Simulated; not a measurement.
# Optical response of a layer of YLuI2 (model structure)

Wanted: the polarisability per area and the absorbance of a YLuI2 (model structure) sheet. The structure is a model built here, which may or may not match a known phase.

Calculated with an electronic-structure code; DFT, PBE, plane-wave PAW, default files, scalar-relativistic, independent-particle optical response without local fields.

## Step 1: Starting point

The cell holds 4 atoms: 1 Lu, 2 I and 1 Y. Its edges and angles: a = 3.940 Å, b = 3.940 Å, c = 37.922 Å, α = 90.0°, β = 90.0°, γ = 120.0°. The Y of the upper face replaced by Lu in a single layer of YI. Vacuum lies along c. The height across the vacuum is the one that the program set for its solve, not the one typed.

## Step 2: Relaxation

The structure was built or cut out here, so it is relaxed before any spectrum is computed.

This step: DFT, PBE, plane-wave PAW, default files, scalar-relativistic, relaxation.

The input, input.yaml:

```yaml
crystal:
  lattice:
    - [3.93974086, 0.0, 0.0]
    - [-1.96987043, 3.41191566, 0.0]
    - [0.0, 0.0, 23.09031067]
  atoms:
    - { symbol: Lu, position: [0.66666667, 0.33333333, 0.56055819] }
    - { symbol: I, position: [0.0, 0.0, 0.65290433] }
    - { symbol: I, position: [0.66666667, 0.33333333, 0.34709567] }
    - { symbol: "Y", position: [0.0, 0.0, 0.43944181] }
  periodic: [true, true, false]
kpoints:
  mp_grid: { grid: [8, 8, 1] }
scf:
  occupations: { method: fermi_dirac, width: 0.05 }
hamiltonian:
  xc: pbe
  pseudopotentials: { kind: paw }
output:
  forces: true
  stress: true
relax:
  f_tol: 0.02
  max_steps: 50
  cell: {}
```

Launch:

```sh
$ dft run input.yaml --threads 4 --pin off --max-ram 8192MiB --backend cpu --events-out ev --progress --plain --runs-dir out
```

Numbers of over 12 decimals in the logs are rounded to 6 here.

The log of the run:

```text
Warning: crystal.periodic: the lattice vector that does not repeat stood 0.000° off the slab's normal, 23.090 Å along it as the deck builds it. The run solves the slab on a vector along the normal, 37.922 Å long, with every atom where it was (on the deck's vector they left 16.03 Å outside them, and the widest stretch free of ions among them is 2.80 Å). A fractional position that the run reports is one of the run's ce [...]
crystal.periodic: the lattice vector that does not repeat stood 0.000° off the slab's normal, 23.090 Å along it as the deck builds it. The run solves the slab on a vector along the normal, 37.922 Å long, with every atom where it was (on the deck's vector they left 16.03 Å outside them, and the widest stretch free of ions among them is 2.80 Å). A fractional position that the run reports is one of the run's cell, which [...]
Engine: dft, x86_64-unknown-linux-gnu
Pseudopotentials: kind: paw
Pseudopotential: Lu, paw, valence charge 25, recommended cutoff 420 eV (normal), Lu.paw
Pseudopotential: I, paw, valence charge 17, recommended cutoff 420 eV (normal), I.paw
Pseudopotential: Y, paw, valence charge 11, recommended cutoff 420 eV (normal), Y.paw
Functional definition: PBE
  parameter kappa = 0.804
  parameter beta = 0.066725
  exchange = pbe_x(kappa = kappa, mu = beta*pi^2/3)
  correlation = pbe_c(beta = beta)
Crystal: 4 atoms, lattice volume = 509.756 Å³
Basis set: ecut = 420 eV, 10099 PW (Γ), exchange–correlation on 54×54×512 points (8 copies of the dense FFT grid, shifted against one another)
Bands: 42, of which v1, the nominal top of the filled ones, is band 35 counted from 1 (34 counted from 0)
Symmetry: 6 space group operations
Space group: P3m1 (ITA 156), of the structure as read, at distance tolerance 8.0e-5 Å
k-points: 10 of 64 (time reversal used)
Non-local potential: Lu, projectors of the file, l = 0: 3, l = 1: 2, l = 2: 2, l = 3: 3
Non-local potential: I, projectors of the file, l = 0: 2, l = 1: 2, l = 2: 2, l = 3: 2
Non-local potential: Y, projectors of the file, l = 0: 3, l = 1: 2, l = 2: 2, l = 3: 1
PAW form: soft (Blöchl's): semilocal exchange-correlation on the pseudo side does not see the compensation charge
PAW one-centre angular grid: Lu, 590 points (default); XC on 64 Gauss nodes
PAW one-centre angular grid: I, 590 points (default); XC on 64 Gauss nodes
PAW one-centre angular grid: Y, 590 points (default); XC on 64 Gauss nodes
Initial density: superposition of atomic densities (neutral atoms: chi_scale 0, normalization atom), corrected by the library's trained network
Initial wavefunctions: pseudopotential atomic-orbital guess
Functional: x = pbe(κ = 0.804, μ = 0.219515), c = pbe(β = 0.066725)
SCF iter   1: F=—  HF=-33610.072645 eV  |F-HF|=—  |Δ(HF+E_count)|=         —  Δρ=1.84e-3  dr2=1.16e-1  ethr=1.77e-3  ⟨swp⟩=11.5  Hψ=2338  notcnv=0  defer=1
preconditioner: auto → LDOS  [metal: Δε(μ)=0.021 eV  Ē_g=7.584 eV  σ=0.050 eV  W_gap=0.10  n_scr=76 (ndim 8)  ℏωp=9.6 eV  f_vac=0.715  D(μ)=6.86/eV (n_scr^D=18)  β→1.0]
SCF iter   2: F=—  HF=-33610.073509 eV  |F-HF|=—  |Δ(HF+E_count)|=   8.64e-4  Δρ=8.00e-4  dr2=1.91e-2  ethr=1.65e-4  ⟨swp⟩=3.4  Hψ=906  notcnv=0  defer=12
SCF iter   3: F=—  HF=-33610.075166 eV  |F-HF|=—  |Δ(HF+E_count)|=   1.66e-3  Δρ=9.94e-4  dr2=1.37e-2  ethr=2.73e-5  ⟨swp⟩=3.0  Hψ=923  notcnv=0  defer=12
SCF iter   4: F=—  HF=-33610.072199 eV  |F-HF|=—  |Δ(HF+E_count)|=   2.97e-3  Δρ=4.02e-4  dr2=1.93e-3  ethr=1.96e-5  ⟨swp⟩=3.0  Hψ=898  notcnv=0  defer=12
SCF iter   5: F=—  HF=-33610.071690 eV  |F-HF|=—  |Δ(HF+E_count)|=   5.09e-4  Δρ=1.89e-4  dr2=8.92e-4  ethr=2.76e-6  ⟨swp⟩=3.0  Hψ=1068  notcnv=0  defer=11
SCF iter   6: F=—  HF=-33610.071674 eV  |F-HF|=—  |Δ(HF+E_count)|=   1.53e-5  Δρ=8.47e-5  dr2=1.32e-4  ethr=1.27e-6  ⟨swp⟩=2.0  Hψ=555  notcnv=0  defer=11
SCF iter   7: F=—  HF=-33610.071688 eV  |F-HF|=—  |Δ(HF+E_count)|=   1.31e-5  Δρ=4.01e-5  dr2=2.87e-5  ethr=1.89e-7  ⟨swp⟩=2.0  Hψ=492  notcnv=0  defer=11
SCF iter   8: F=—  HF=-33610.071872 eV  |F-HF|=—  |Δ(HF+E_count)|=   1.84e-4  Δρ=1.65e-5  dr2=3.41e-6  ethr=4.10e-8  ⟨swp⟩=2.5  Hψ=527  notcnv=0  defer=11
SCF iter   9: F=—  HF=-33610.071873 eV  |F-HF|=—  |Δ(HF+E_count)|=   1.09e-6  Δρ=5.89e-6  dr2=6.02e-7  ethr=4.86e-9  ⟨swp⟩=2.6  Hψ=666  notcnv=0  defer=11
SCF iter  10: F=-33610.071873 eV  HF=-33610.071873 eV  |F-HF|=3.13e-8  |Δ(HF+E_count)|=   2.30e-7  Δρ=2.50e-6  dr2=5.87e-8  ethr=1.43e-10  ⟨swp⟩=5.8  Hψ=2618  notcnv=0
SCF 1 converged in 10 iterations: F = -33610.071873 eV  dr2 = 5.87e-8
  greatest PAW one-centre occupation: 0.999 electrons in one spin orbital (limit 2), on the I atom at site 2 (counted from 0), in its partial waves of l = 2
relax step   1: F+E_penalty+E_count = -33610.07187322 eV  Δ(F+E_penalty+E_count) = +0.000e0 eV  max|allowed force component| = 1.584e-1 eV/Å  Δτ_max = 0.0000 Å  P = -0.860 N/m  Ω = 509.756 Å³  fix = [c, alpha, beta]  reactions: c +0.000 N/m  (10 SCF iters, dr2 threshold 1.00e-7 eV, accepted)
Crystal: 4 atoms, lattice volume = 503.254 Å³
Basis set: ecut = 420 eV, 9967 PW (Γ), exchange–correlation on 54×54×512 points (8 copies of the dense FFT grid, shifted against one another)
Initial density: handed on by an earlier stage of this run
Initial wavefunctions: those handed on with the density
iter 1 solved again at ethr=2.04e-5 eV; its pass at ethr=3.10e-3 eV (dr2=1.43e-2 eV) is discarded
SCF iter   1: F=—  HF=-33610.077980 eV  |F-HF|=—  |Δ(HF+E_count)|=         —  Δρ=1.08e-3  dr2=1.46e-2  ethr=2.04e-5  ⟨swp⟩=3.8  Hψ=2862  notcnv=0
preconditioner: auto → LDOS  [metal: Δε(μ)=0.047 eV  Ē_g=7.558 eV  σ=0.050 eV  W_gap=0.22  n_scr=64 (ndim 8)  ℏωp=9.7 eV  f_vac=0.715  D(μ)=6.99/eV (n_scr^D=18)  β→1.0]
SCF iter   2: F=—  HF=-33610.076523 eV  |F-HF|=—  |Δ(HF+E_count)|=   1.46e-3  Δρ=3.67e-4  dr2=1.50e-3  ethr=2.04e-5  ⟨swp⟩=3.2  Hψ=764  notcnv=0
SCF iter   3: F=—  HF=-33610.076598 eV  |F-HF|=—  |Δ(HF+E_count)|=   7.50e-5  Δρ=2.57e-4  dr2=9.97e-4  ethr=2.15e-6  ⟨swp⟩=3.1  Hψ=963  notcnv=0
SCF iter   4: F=—  HF=-33610.076451 eV  |F-HF|=—  |Δ(HF+E_count)|=   1.47e-4  Δρ=1.79e-4  dr2=3.11e-4  ethr=1.42e-6  ⟨swp⟩=3.0  Hψ=863  notcnv=0
SCF iter   5: F=—  HF=-33610.076529 eV  |F-HF|=—  |Δ(HF+E_count)|=   7.80e-5  Δρ=7.49e-5  dr2=5.90e-5  ethr=4.44e-7  ⟨swp⟩=3.0  Hψ=1023  notcnv=0
SCF iter   6: F=—  HF=-33610.076527 eV  |F-HF|=—  |Δ(HF+E_count)|=   1.50e-6  Δρ=3.77e-5  dr2=1.36e-5  ethr=8.43e-8  ⟨swp⟩=3.0  Hψ=880  notcnv=0
SCF iter   7: F=—  HF=-33610.076530 eV  |F-HF|=—  |Δ(HF+E_count)|=   2.34e-6  Δρ=1.39e-5  dr2=2.60e-6  ethr=1.94e-8  ⟨swp⟩=2.8  Hψ=807  notcnv=0
SCF iter   8: F=—  HF=-33610.076531 eV  |F-HF|=—  |Δ(HF+E_count)|=   1.09e-6  Δρ=7.80e-6  dr2=1.26e-6  ethr=3.71e-9  ⟨swp⟩=2.0  Hψ=697  notcnv=0
SCF iter   9: F=—  HF=-33610.076531 eV  |F-HF|=—  |Δ(HF+E_count)|=   1.00e-7  Δρ=3.83e-6  dr2=4.75e-7  ethr=1.80e-9  ⟨swp⟩=2.0  Hψ=584  notcnv=0
SCF iter  10: F=-33610.076531 eV  HF=-33610.076531 eV  |F-HF|=3.45e-8  |Δ(HF+E_count)|=   7.41e-8  Δρ=2.02e-6  dr2=1.18e-7  ethr=5.71e-10  ⟨swp⟩=6.5  Hψ=1968  notcnv=0
SCF 2 converged in 10 iterations: F = -33610.076531 eV  dr2 = 1.18e-7
  greatest PAW one-centre occupation: 0.999 electrons in one spin orbital (limit 2), on the I atom at site 1 (counted from 0), in its partial waves of l = 2
relax step   2: F+E_penalty+E_count = -33610.07653103 eV  Δ(F+E_penalty+E_count) = -4.658e-3 eV  max|allowed force component| = 2.117e-1 eV/Å  Δτ_max = 0.0551 Å  P = -0.152 N/m  Ω = 503.254 Å³  energy of the carried Pulay correction = +2.186e-4 eV  fix = [c, alpha, beta]  reactions: c -0.000 N/m  (10 SCF iters, dr2 threshold 4.00e-7 eV, accepted)
Crystal: 4 atoms, lattice volume = 501.181 Å³
Basis set: ecut = 420 eV, 9931 PW (Γ), exchange–correlation on 54×54×512 points (8 copies of the dense FFT grid, shifted against one another)
iter 1 solved again at ethr=3.90e-6 eV; its pass at ethr=3.10e-3 eV (dr2=2.73e-3 eV) is discarded
SCF iter   1: F=—  HF=-33610.082163 eV  |F-HF|=—  |Δ(HF+E_count)|=         —  Δρ=6.19e-4  dr2=2.25e-3  ethr=3.90e-6  ⟨swp⟩=4.0  Hψ=2565  notcnv=0
preconditioner: auto → LDOS  [metal: Δε(μ)=0.024 eV  Ē_g=7.578 eV  σ=0.050 eV  W_gap=0.12  n_scr=64 (ndim 8)  ℏωp=9.7 eV  f_vac=0.713  D(μ)=6.67/eV (n_scr^D=18)  β→1.0]
SCF iter   2: F=—  HF=-33610.082013 eV  |F-HF|=—  |Δ(HF+E_count)|=   1.51e-4  Δρ=1.42e-4  dr2=3.87e-4  ethr=3.22e-6  ⟨swp⟩=2.3  Hψ=591  notcnv=0
SCF iter   3: F=—  HF=-33610.082226 eV  |F-HF|=—  |Δ(HF+E_count)|=   2.14e-4  Δρ=1.15e-4  dr2=9.40e-5  ethr=5.53e-7  ⟨swp⟩=3.4  Hψ=967  notcnv=0
SCF iter   4: F=—  HF=-33610.082205 eV  |F-HF|=—  |Δ(HF+E_count)|=   2.11e-5  Δρ=8.59e-5  dr2=7.02e-5  ethr=1.34e-7  ⟨swp⟩=3.1  Hψ=929  notcnv=0
SCF iter   5: F=—  HF=-33610.082181 eV  |F-HF|=—  |Δ(HF+E_count)|=   2.40e-5  Δρ=3.76e-5  dr2=2.40e-5  ethr=1.00e-7  ⟨swp⟩=2.9  Hψ=809  notcnv=0
SCF iter   6: F=—  HF=-33610.082178 eV  |F-HF|=—  |Δ(HF+E_count)|=   2.94e-6  Δρ=1.31e-5  dr2=2.86e-6  ethr=3.43e-8  ⟨swp⟩=2.2  Hψ=736  notcnv=0
SCF iter   7: F=—  HF=-33610.082178 eV  |F-HF|=—  |Δ(HF+E_count)|=   4.63e-8  Δρ=6.31e-6  dr2=5.56e-7  ethr=4.09e-9  ⟨swp⟩=2.4  Hψ=783  notcnv=0
SCF iter   8: F=-33610.082178 eV  HF=-33610.082178 eV  |F-HF|=2.99e-8  |Δ(HF+E_count)|=   2.17e-7  Δρ=2.35e-6  dr2=1.24e-7  ethr=5.71e-10  ⟨swp⟩=7.2  Hψ=2187  notcnv=0
SCF 3 converged in 8 iterations: F = -33610.082178 eV  dr2 = 1.24e-7
relax step   3: F+E_penalty+E_count = -33610.08217841 eV  Δ(F+E_penalty+E_count) = -5.647e-3 eV  max|allowed force component| = 1.473e-2 eV/Å  Δτ_max = 0.0319 Å  P = -0.135 N/m  Ω = 501.181 Å³  energy of the carried Pulay correction = +2.889e-4 eV  fix = [c, alpha, beta]  reactions: c -0.000 N/m  (8 SCF iters, dr2 threshold 4.00e-7 eV, accepted)
[...]
relax step   4: F+E_penalty+E_count = -33610.08245420 eV  Δ(F+E_penalty+E_count) = -2.758e-4 eV  max|allowed force component| = 4.091e-3 eV/Å  Δτ_max = 0.0047 Å  P = -0.021 N/m  Ω = 499.535 Å³  energy of the carried Pulay correction = +3.449e-4 eV  fix = [c, alpha, beta]  reactions: c -0.000 N/m  (9 SCF iters, dr2 threshold 1.58e-8 eV, accepted)
Initial wavefunctions: pseudopotential atomic-orbital guess (no wavefunctions were taken with the density)
iter 1 solved again at ethr=1.29e-6 eV; its pass at ethr=3.10e-3 eV (dr2=9.04e-4 eV) is discarded
SCF iter   1: F=—  HF=-33610.081929 eV  |F-HF|=—  |Δ(HF+E_count)|=         —  Δρ=9.40e-6  dr2=1.03e-7  ethr=1.29e-6  ⟨swp⟩=4.8  Hψ=3880  notcnv=0
eigensolver tolerance schedule: the retry pair's looser diagonalisation over-reported the residual by 8799.27 of it (diagonalisation noise at an unbounded share of the residual, at the tolerance the schedule requests for it); recorded, not acted on — ethr = c·dr2/N_el stays at c = 1.0e-1
preconditioner: auto → LDOS  [metal: Δε(μ)=0.024 eV  Ē_g=7.574 eV  σ=0.050 eV  W_gap=0.12  n_scr=64 (ndim 8)  ℏωp=9.7 eV  f_vac=0.713  D(μ)=6.65/eV (n_scr^D=18)  β→1.0]
SCF iter   2: F=—  HF=-33610.082105 eV  |F-HF|=—  |Δ(HF+E_count)|=   1.75e-4  Δρ=6.44e-6  dr2=2.07e-7  ethr=1.47e-10  ⟨swp⟩=5.8  Hψ=1696  notcnv=0
SCF iter   3: F=—  HF=-33610.082104 eV  |F-HF|=—  |Δ(HF+E_count)|=   2.59e-7  Δρ=3.67e-6  dr2=6.14e-8  ethr=1.47e-10  ⟨swp⟩=3.5  Hψ=898  notcnv=0
SCF iter   4: F=—  HF=-33610.082104 eV  |F-HF|=—  |Δ(HF+E_count)|=   2.57e-8  Δρ=4.97e-7  dr2=2.34e-9  ethr=8.77e-11  ⟨swp⟩=3.0  Hψ=929  notcnv=0
SCF iter   5: F=—  HF=-33610.082104 eV  |F-HF|=—  |Δ(HF+E_count)|=   3.31e-9  Δρ=3.11e-7  dr2=1.14e-9  ethr=3.34e-12  ⟨swp⟩=3.2  Hψ=991  notcnv=0
SCF iter   6: F=—  HF=-33610.082104 eV  |F-HF|=—  |Δ(HF+E_count)|=  5.75e-10  Δρ=9.73e-8  dr2=2.13e-10  ethr=1.62e-12  ⟨swp⟩=2.3  Hψ=768  notcnv=0
SCF iter   7: F=—  HF=-33610.082104 eV  |F-HF|=—  |Δ(HF+E_count)|=  6.84e-10  Δρ=4.44e-8  dr2=5.91e-11  ethr=1.00e-12  ⟨swp⟩=1.9  Hψ=508  notcnv=0
SCF iter   8: F=-33610.082104 eV  HF=-33610.082104 eV  |F-HF|=1.46e-11  |Δ(HF+E_count)|=  4.58e-10  Δρ=1.81e-8  dr2=6.90e-12  ethr=1.00e-12  ⟨swp⟩=9.2  Hψ=3151  notcnv=0
SCF 5 converged in 8 iterations: F = -33610.082104 eV  dr2 = 6.90e-12
relax step   5: F+E_penalty+E_count = -33610.08210439 eV  Δ(F+E_penalty+E_count) = +3.498e-4 eV  max|allowed force component| = 4.058e-3 eV/Å  Δτ_max = 0.0000 Å  P = -0.022 N/m  Ω = 499.535 Å³  fix = [c, alpha, beta]  reactions: c -0.000 N/m  stress off target by 2.17e-2 N/m on what of the cell is left free  SCF on the basis re-selected at this cell (its energy is not comparable with the rows above)  (8 SCF iters)
basis re-selected at this cell: Δ(F+E_penalty+E_count) = +3.498e-4 eV, ΔP = -0.001 N/m vs the last step (what re-selecting the basis moved, of the pressure what is left beyond the Pulay correction that the steps carried, after the strain that the cell walked since its last selection, with what the two solves' SCF thresholds leave and, on support functions, any second-order correction that the steps lacked; it is no m [...]
SCF converged after 8 iterations
Free energy (F): -33610.082104 eV
Harris-Foulkes:  -33610.082104 eV  (|F-HF|=1.46e-11)
Internal energy: -33610.031039 eV  (E = F + TS)
E sigma→0 (E₀):  -33610.056572 eV
Entropy (-TS):   -0.051065 eV (-12.766 meV/atom)
Fermi energy:    -4.224678 eV
--- Per-component energies (eV) ---
  E_band       = -1891.386137
  E_kinetic    = 1097.529402
  E_local      = -227755.033993  (includes V_loc(G=0)·N_el)
  E_nonlocal   = 445.308817
  E_hartree    = 112783.352755
  E_xc         = -646.206729
  E_vxc        = -712.649692  (∫ρ·V_xc dr)
  E_paw        = -19832.030074  (= ΣΔE_a)
  E_vpaw       = -533.246181  (= ΣTr[D̂ρ^β])
  E_aug_tail   = 0.000019  (compensation charges beyond the density's cutoff)
  E_ewald      = 100297.048765
  E_smearing   = -0.051065  (= −TS)
  E_closure    = 0.000000  (closes the sum)
  Σ components = -33610.082104   (vs F -33610.082104, Δ=0.00e0)
--- Forces (eV/Å), atoms counted from 1 ---
  atom   1  Lu     0.00000000     0.00000000     0.00384386
  atom   2  I      0.00000000     0.00000000    -0.00405816
  atom   3  I      0.00000000    -0.00000000    -0.00061145
  atom   4  Y      0.00000000    -0.00000000     0.00082557
  max |Σ_I F_I| component: 1.77e-7 eV/Å
--- 2D stress c σ (N/m, compression-positive) ---
       -0.021678       0.000000       0.000000
        0.000000      -0.021678       0.000000
        0.000000       0.000000      -0.000000
  P = ½ c Tr σ = -0.0217 N/m
--- Relaxed structure (4 steps of the walk, 4 accepted, 1 SCFs on fresh bases) ---
  F+E_penalty+E_count = -33610.08210439 eV   max|allowed force component| = 4.058e-3 eV/Å   (the final SCF, on the basis selected at the relaxed cell)
  cell:  # Å, volume = 499.5347 Å³
    - [3.900043, 0.0, 0]
    - [-1.950022, 3.377537, 0]
    - [0, 0, 37.922434]
  atoms:
    - { symbol: Lu, position: [0.666667, 0.333333, 0.341035] }
    - { symbol: I, position: [-1.3877787807814457e-17, 2.3129647035674597e-18, 0.397148] }
    - { symbol: I, position: [0.666667, 0.333333, 0.211429] }
    - { symbol: Y, position: [-1.3877787807814457e-17, 2.3129647035674597e-18, 0.268153] }
```

Elapsed: 20 s, on 4 threads of Intel Xeon Platinum 8488C (Sapphire Rapids), shared host; peak memory 1 GiB; 75 s of CPU time.

With the open boundary the program solves in a cell lengthened to 37.9 Å along the normal; volumes below are of that cell.

Relaxation path:

```tsv
step	energy less that of the first step (eV)	largest force component (eV/Å)	volume (Å³)
1	0.0000	0.1584	509.76
2	-0.0047	0.2117	503.25
3	-0.0103	0.0147	501.18
4	-0.0106	0.0041	499.53
5*	-0.0102	0.0041	499.53
```

Relaxation steps marked * repeat the geometry before them on a plane-wave basis chosen anew for their cell, so energy and pressure can jump there.

Forces are held to the 6 operations that the run works with; a distortion that breaks them can't arise in this run.

```tsv
cell as run	before	after	change
a (Å)	3.940	3.900	-1.0 %
b (Å)	3.940	3.900	-1.0 %
```

The atoms that moved most (Å, along periodic axes as changes of fractional coordinates times the final cell, across vacuum about the mean position):

```tsv
atom	dx	dy	dz	length
Y4	0.000	0.000	0.022	0.022
I2	0.000	0.000	-0.015	0.015
Lu1	0.000	0.000	-0.011	0.011
```

The relaxed structure:

```cif
data_structure
_symmetry_space_group_name_H-M 'P 1'
_symmetry_Int_Tables_number 1
_cell_length_a 3.9000
_cell_length_b 3.9000
_cell_length_c 37.9224
_cell_angle_alpha 90.000
_cell_angle_beta 90.000
_cell_angle_gamma 120.000
_cell_volume 499.53
loop_
_atom_site_label
_atom_site_type_symbol
_atom_site_fract_x
_atom_site_fract_y
_atom_site_fract_z
_atom_site_occupancy
Lu1 Lu 0.66667 0.33333 0.34104 1
I2 I 0.00000 0.00000 0.39715 1
I3 I 0.66667 0.33333 0.21143 1
Y4 Y 0.00000 0.00000 0.26815 1
```

The relaxation ends with a largest force component of 0.0041 eV/Å.

(Continued in part 2 of 2.)

[Logs are printed without paths, hosts, clocks, repeated set-up lines and the standing remarks that a program may print on its own settings, such as how far it seeks lower states.]

[Hosts, paths, dates, database ids (printed as entryN), source tags and the programs' standing remarks are cut or masked in the printed files.]
